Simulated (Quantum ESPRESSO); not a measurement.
# MgO (Periclase): potentials for phonons

Wanted: the same phonon run on MgO (Periclase) at several levels.

Calculated with Quantum ESPRESSO 7.5; DFT LDA, scalar-relativistic, plane waves, PseudoDojo norm-conserving pseudopotentials.

The experiments to compare with:

“Disentangling orbital and spin exchange interactions for Co2+ on a rocksalt lattice” (2018, arxiv:1807.05012) reports for MgO, rocksalt, by powder X-ray diffraction (polycrystalline end member, 300 K): lattice constant a (cubic cell parameter) 4.2118 ± 0.0001 Å [room-temperature value].

“Infrared Optical Properties of Ferropericlase (Mg1-xFexO): Experiment and Theory” (2007, arxiv:0704.2267) reports for MgO, rocksalt, by infrared reflectance, oscillator fit (wedged single crystal slab, 295 K): ε∞ (high-frequency dielectric constant) 2.95 ± 0.1; infrared mode (TO phonon at Gamma (T1u)) 396.5 cm⁻¹.

The database entry behind the starting cell differs from later determinations by our own check (about 0.1 % long), so it need not match the best structure at ambient conditions.

## 1. Set-up

It takes space group Fm-3m (No. 225, cubic). The conventional cell has a = 4.217 Å, b = 4.217 Å, c = 4.217 Å, α = 90.00°, β = 90.00°, γ = 90.00°. Nearest to Mg lie 6 O at 2.11 Å. O has 6 Mg at 2.11 Å nearest. Farther neighbours and most contacts between anions are not listed.

Coordinates:

```cif
data_structure
_symmetry_space_group_name_H-M 'P 1'
_symmetry_Int_Tables_number 1
_cell_length_a 2.9819
_cell_length_b 2.9819
_cell_length_c 2.9819
_cell_angle_alpha 60.000
_cell_angle_beta 60.000
_cell_angle_gamma 60.000
_cell_volume 18.75
loop_
_atom_site_label
_atom_site_type_symbol
_atom_site_fract_x
_atom_site_fract_y
_atom_site_fract_z
_atom_site_occupancy
Mg1 Mg 0.00000 0.00000 0.00000 1
O2 O 0.50000 0.50000 0.50000 1
```

## 2. A probe with smearing

A cheap run with smearing and empty bands tells whether the crystal has a gap, which decides between fixed occupations and smearing later on.

Input file probe.in:

```
&control
   calculation = 'scf'
   prefix = 'x'
   outdir = './tmp'
   pseudo_dir = './pseudo'
   tprnfor = .true.
   tstress = .true.
   verbosity = 'high'
/
&system
   ibrav = 2
   celldm(1) = 7.96897507
   nat = 2
   ntyp = 2
   ecutwfc = 84.0
   occupations = 'smearing'
   smearing = 'gaussian'
   degauss = 0.01
/
&electrons
   conv_thr = 1.0d-07
   mixing_beta = 0.7
   electron_maxstep = 100
/
ATOMIC_SPECIES
 Mg     24.3050  Mg.upf
 O      15.9990  O.upf
ATOMIC_POSITIONS crystal
 Mg     0.000000000   0.000000000   0.000000000
 O      0.500000000   0.500000000   0.500000000
K_POINTS automatic
 8 8 8 0 0 0
```

The run is started by

```sh
> OMP_NUM_THREADS=1 mpirun -n 4 pw.x -nk 4 -in probe.in > probe.out
```

What it wrote:

```text
[banners, grids, parts of the stress and lines that vanish by symmetry left out]
Program PWSCF v.7.5
     bravais-lattice index     =            2
     lattice parameter (alat)  =       7.9690  a.u.
[...]
kinetic-energy cutoff     =      84.0000  Ry
     charge density cutoff     =     336.0000  Ry
     scf convergence threshold =      1.0E-07
[...]
Exchange-correlation= SLA  PW   NOGX NOGC
                           (   1   4   0   0   0   0   0)
[...]
48 Sym. Ops., with inversion, found
[...]
(     0          1          0      )
                  (     0          0          1      )
[...]
(  0.0000000  1.0000000  0.0000000 )
                  (  0.0000000  0.0000000  1.0000000 )
[...]
(     1          0         -1      )
                  (     0          0         -1      )
[...]
(  0.0000000 -1.0000000  0.0000000 )
[...]
(     0          1         -1      )
                  (     0          1          0      )
[...]
( -1.0000000  0.0000000  0.0000000 )
                  (  0.0000000  1.0000000  0.0000000 )
[...]
number of k points=    29  Gaussian smearing, width (Ry)=  0.0100
[...]
End of self-consistent calculation
[...]
the Fermi energy is    10.1914 ev
!    total energy              =    -151.83405386 Ry
[...]
convergence has been achieved in   7 iterations
[...]
atom    1 type  1   force =    -0.00000000   -0.00000000   -0.00000000
     atom    2 type  2   force =    -0.00000000   -0.00000000    0.00000000
[...]
Total force =     0.000000     Total SCF correction =     0.000000
[...]
total   stress  (Ry/bohr**3)                   (kbar)     P=      -65.28
[...]
XML data file, charge density, pseudopotentials, collected wavefunctions

   JOB DONE.
```

Wall time 3 s (4 MPI ranks of Arm Neoverse V1, shared host); 12 s of CPU time.

Numbers from this step:

```yaml
volume_per_atom: 9.374 Å³
pressure: -6.528 GPa
gap_on_the_k_mesh: 4.655 eV
```

A gap of 4.7 eV opens on this mesh, so the crystal is taken as an insulator; the start stands at -6.5 GPa.

## 3. Relaxation

Frequencies change by per cents with a per cent of volume, so the structure is first brought to rest at this level of theory.

Input file relax.in:

```
&control
   calculation = 'vc-relax'
   prefix = 'x'
   outdir = './tmp'
   pseudo_dir = './pseudo'
   tprnfor = .true.
   tstress = .true.
   forc_conv_thr = 2.0d-05
   etot_conv_thr = 1.0d-07
   nstep = 40
/
&system
   ibrav = 2
   celldm(1) = 7.96897507
   nat = 2
   ntyp = 2
   ecutwfc = 84.0
   occupations = 'fixed'
   nbnd = 10
/
&electrons
   conv_thr = 1.0d-11
   mixing_beta = 0.7
   electron_maxstep = 100
/
&ions
/
&cell
   press_conv_thr = 0.2
/
ATOMIC_SPECIES
 Mg     24.3050  Mg.upf
 O      15.9990  O.upf
ATOMIC_POSITIONS crystal
 Mg     0.000000000   0.000000000   0.000000000
 O      0.500000000   0.500000000   0.500000000
K_POINTS automatic
 10 10 10 0 0 0
```

The run is started by

```sh
> OMP_NUM_THREADS=1 mpirun -n 4 pw.x -nk 4 -in relax.in > relax.out
```

What it wrote:

```text
[banners, grids, parts of the stress and lines that vanish by symmetry left out]
[banner, memory and clock lines left out]
Program PWSCF v.7.5

[...]
kinetic-energy cutoff     =      84.0000  Ry
     charge density cutoff     =     336.0000  Ry
     scf convergence threshold =      1.0E-11
[...]
energy convergence thresh.=      1.0E-07
     force convergence thresh. =      2.0E-05
     press convergence thresh. =      2.0E-01
     Exchange-correlation= SLA  PW   NOGX NOGC
                           (   1   4   0   0   0   0   0)
[...]
48 Sym. Ops., with inversion, found
[...]
number of k points=    47
[...]
End of self-consistent calculation
[...]
highest occupied, lowest unoccupied level (ev):     7.6476   12.3031
!    total energy              =    -151.83405589 Ry
[...]
convergence has been achieved in  12 iterations
[...]
atom    1 type  1   force =     0.00000000    0.00000000    0.00000000
     atom    2 type  2   force =     0.00000000    0.00000000   -0.00000000
     Total force =     0.000000     Total SCF correction =     0.000000
[...]
total   stress  (Ry/bohr**3)                   (kbar)     P=      -64.92
[...]
number of bfgs steps    =   0
[...]
CELL_PARAMETERS (alat=  7.96897507)
[...]
ATOMIC_POSITIONS (crystal)
Mg              -0.0000000000        0.0000000000       -0.0000000000
O                0.5000000000        0.5000000000        0.5000000000
[...]
New effective cutoffs (rho, wfc):  342.59   85.88
[...]
End of self-consistent calculation
[...]
highest occupied, lowest unoccupied level (ev):     8.0627   13.0497
!    total energy              =    -151.83516782 Ry
[...]
convergence has been achieved in   7 iterations
[...]
atom    1 type  1   force =    -0.00000000    0.00000000    0.00000000
     atom    2 type  2   force =    -0.00000000   -0.00000000    0.00000000
     Total force =     0.000000     Total SCF correction =     0.000000
[...]
total   stress  (Ry/bohr**3)                   (kbar)     P=      -12.63
[...]
number of bfgs steps    =   1
[...]
CELL_PARAMETERS (alat=  7.96897507)
[...]
ATOMIC_POSITIONS (crystal)
Mg              -0.0000000000        0.0000000000       -0.0000000000
O                0.5000000000        0.5000000000        0.5000000000
[...]
New effective cutoffs (rho, wfc):  344.40   86.34
[...]
End of self-consistent calculation
[...]
highest occupied, lowest unoccupied level (ev):     8.1630   13.2306
!    total energy              =    -151.83520672 Ry
[...]
convergence has been achieved in   7 iterations
[...]
atom    1 type  1   force =     0.00000000    0.00000000    0.00000000
     atom    2 type  2   force =     0.00000000    0.00000000   -0.00000000
     Total force =     0.000000     Total SCF correction =     0.000000
[...]
total   stress  (Ry/bohr**3)                   (kbar)     P=        0.79
[...]
number of bfgs steps    =   2
[...]
CELL_PARAMETERS (alat=  7.96897507)
[...]
ATOMIC_POSITIONS (crystal)
[...]
New effective cutoffs (rho, wfc):  344.29   86.31
[...]
End of self-consistent calculation
[...]
highest occupied, lowest unoccupied level (ev):     8.1571   13.2199
!    total energy              =    -151.83520688 Ry
[...]
convergence has been achieved in   5 iterations
[...]
atom    1 type  1   force =    -0.00000000   -0.00000000   -0.00000000
     atom    2 type  2   force =     0.00000000   -0.00000000    0.00000000
     Total force =     0.000000     Total SCF correction =     0.000000
[...]
total   stress  (Ry/bohr**3)                   (kbar)     P=       -0.01
[...]
number of bfgs steps    =   3
[...]
small trust_radius: resetting bfgs history
[...]
CELL_PARAMETERS (alat=  7.96897507)
[...]
ATOMIC_POSITIONS (crystal)
[...]
New effective cutoffs (rho, wfc):  344.29   86.31
[...]
End of self-consistent calculation
[...]
highest occupied, lowest unoccupied level (ev):     8.1571   13.2200
!    total energy              =    -151.83520688 Ry
[...]
convergence has been achieved in   1 iterations
[...]
atom    1 type  1   force =    -0.00000000    0.00000000   -0.00000000
     atom    2 type  2   force =    -0.00000000   -0.00000000    0.00000000
     Total force =     0.000000     Total SCF correction =     0.000000
[...]
total   stress  (Ry/bohr**3)                   (kbar)     P=        0.00
[...]
bfgs converged in   5 scf cycles and   4 bfgs steps
[...]
End of BFGS Geometry Optimization
     Final enthalpy           =    -151.8352068751 Ry
     File ./tmp/x.bfgs deleted, as requested
[...]
CELL_PARAMETERS (alat=  7.96897507)
[...]
ATOMIC_POSITIONS (crystal)
Mg              -0.0000000000        0.0000000000        0.0000000000
O                0.5000000000        0.5000000000        0.5000000000
[...]
Final scf calculation at the relaxed structure.
[...]
kinetic-energy cutoff     =      84.0000  Ry
     charge density cutoff     =     336.0000  Ry
     scf convergence threshold =      1.0E-13
[...]
press convergence thresh. =      2.0E-01
     Exchange-correlation= SLA  PW   NOGX NOGC
                           (   1   4   0   0   0   0   0)
[...]
48 Sym. Ops., with inversion, found
[...]
number of k points=    47
[...]
End of self-consistent calculation
[...]
highest occupied, lowest unoccupied level (ev):     8.1572   13.2199
!    total energy              =    -151.83519197 Ry
[...]
convergence has been achieved in  12 iterations
[...]
atom    1 type  1   force =    -0.00000000   -0.00000000    0.00000000
     atom    2 type  2   force =     0.00000000    0.00000000   -0.00000000
     Total force =     0.000000     Total SCF correction =     0.000000
[...]
total   stress  (Ry/bohr**3)                   (kbar)     P=       -0.46
[...]
XML data file, charge density, pseudopotentials, collected wavefunctions
```

Run time: 19 s. Hardware: 4 MPI ranks.

The steps of the relaxation:

```
step  energy less that of the first step (eV)  largest force (eV/Å)  pressure (GPa)  volume (Å³)
   1                                   0.0000                0.0000           -6.49        18.75
   2                                  -0.0151                0.0000           -1.26        18.13
   3                                  -0.0157                0.0000            0.08        17.99
   4                                  -0.0157                0.0000            0.00        18.00
   5                                  -0.0157                0.0000            0.00        18.00
   6                                  -0.0155                0.0000           -0.05        18.00
```

```csv
"conventional cell, symmetrised",before,after,change
a (Å),4.217,4.160,-1.3 %
b (Å),4.217,4.160,-1.3 %
c (Å),4.217,4.160,-1.3 %
volume (Å³/atom),9.37,9.00,-4.0 %
```

The relaxed structure:

```
Mg O
1.0
    -2.08009    0.00000    2.08009
     0.00000    2.08009    2.08009
    -2.08009    2.08009    0.00000
Mg O
1 1
Cartesian
  0.0000 0.0000 0.0000
  -2.0801 2.0801 2.0801
```

The last row of the table of steps is pw.x's closing run on a basis chosen anew for the final cell, so its energy can jump.

This step gave:

```yaml
volume_per_atom: 9.000 Å³
pressure: -0.04600 GPa
gap_on_the_k_mesh: 5.063 eV
```

The volume changes by -4.0 % from the cell with which this run began.

## 4. Ground state

Perturbation theory inherits every error of the wavefunctions, so the threshold is set near the limit of the arithmetic. With a gap, occupations are fixed, which also allows the response to an electric field.

Input file scf.in:

```
&control
   calculation = 'scf'
   prefix = 'x'
   outdir = './tmp'
   pseudo_dir = './pseudo'
   tprnfor = .true.
   tstress = .true.
/
&system
   ibrav = 2
   celldm(1) = 7.86160508
   nat = 2
   ntyp = 2
   ecutwfc = 84.0
   occupations = 'fixed'
   nbnd = 10
/
&electrons
   conv_thr = 1.0d-12
   mixing_beta = 0.7
   electron_maxstep = 100
/
ATOMIC_SPECIES
 Mg     24.3050  Mg.upf
 O      15.9990  O.upf
ATOMIC_POSITIONS crystal
 Mg     0.000000000   0.000000000   0.000000000
 O      0.500000000   0.500000000   0.500000000
K_POINTS automatic
 12 12 12 0 0 0
```

The run is started by

```sh
> OMP_NUM_THREADS=1 mpirun -n 4 pw.x -nk 4 -in scf.in > scf.out
```

What it wrote:

```text
[banners, grids, parts of the stress and lines that vanish by symmetry left out]
[banner, memory and clock lines left out]
Program PWSCF v.7.5

[...]
kinetic-energy cutoff     =      84.0000  Ry
     charge density cutoff     =     336.0000  Ry
     scf convergence threshold =      1.0E-12
[...]
Exchange-correlation= SLA  PW   NOGX NOGC
                           (   1   4   0   0   0   0   0)
[...]
48 Sym. Ops., with inversion, found
[...]
number of k points=    72
[...]
End of self-consistent calculation
[...]
highest occupied, lowest unoccupied level (ev):     8.1572   13.2199
!    total energy              =    -151.83519227 Ry
[...]
convergence has been achieved in  12 iterations
[...]
atom    1 type  1   force =     0.00000000    0.00000000    0.00000000
     atom    2 type  2   force =     0.00000000    0.00000000    0.00000000
     Total force =     0.000000     Total SCF correction =     0.000000
[...]
total   stress  (Ry/bohr**3)                   (kbar)     P=       -0.46
[...]
XML data file, charge density, pseudopotentials, collected wavefunctions
```

Wall time 7.3 s (4 MPI ranks); 29 s of CPU time.

The cell stands at -0.046 GPa, close enough for phonons.

[end of part 1 of 3]

[Host names and launcher messages were left out of these logs when they were recorded.]

[Logs are printed without paths, hosts, clocks, repeated set-up lines and the standing remarks that a program may print on its own settings, such as how far it seeks lower states.]

[Hosts, paths, dates, database ids (printed as entryN), source tags and the programs' standing remarks are cut or masked in the printed files.]
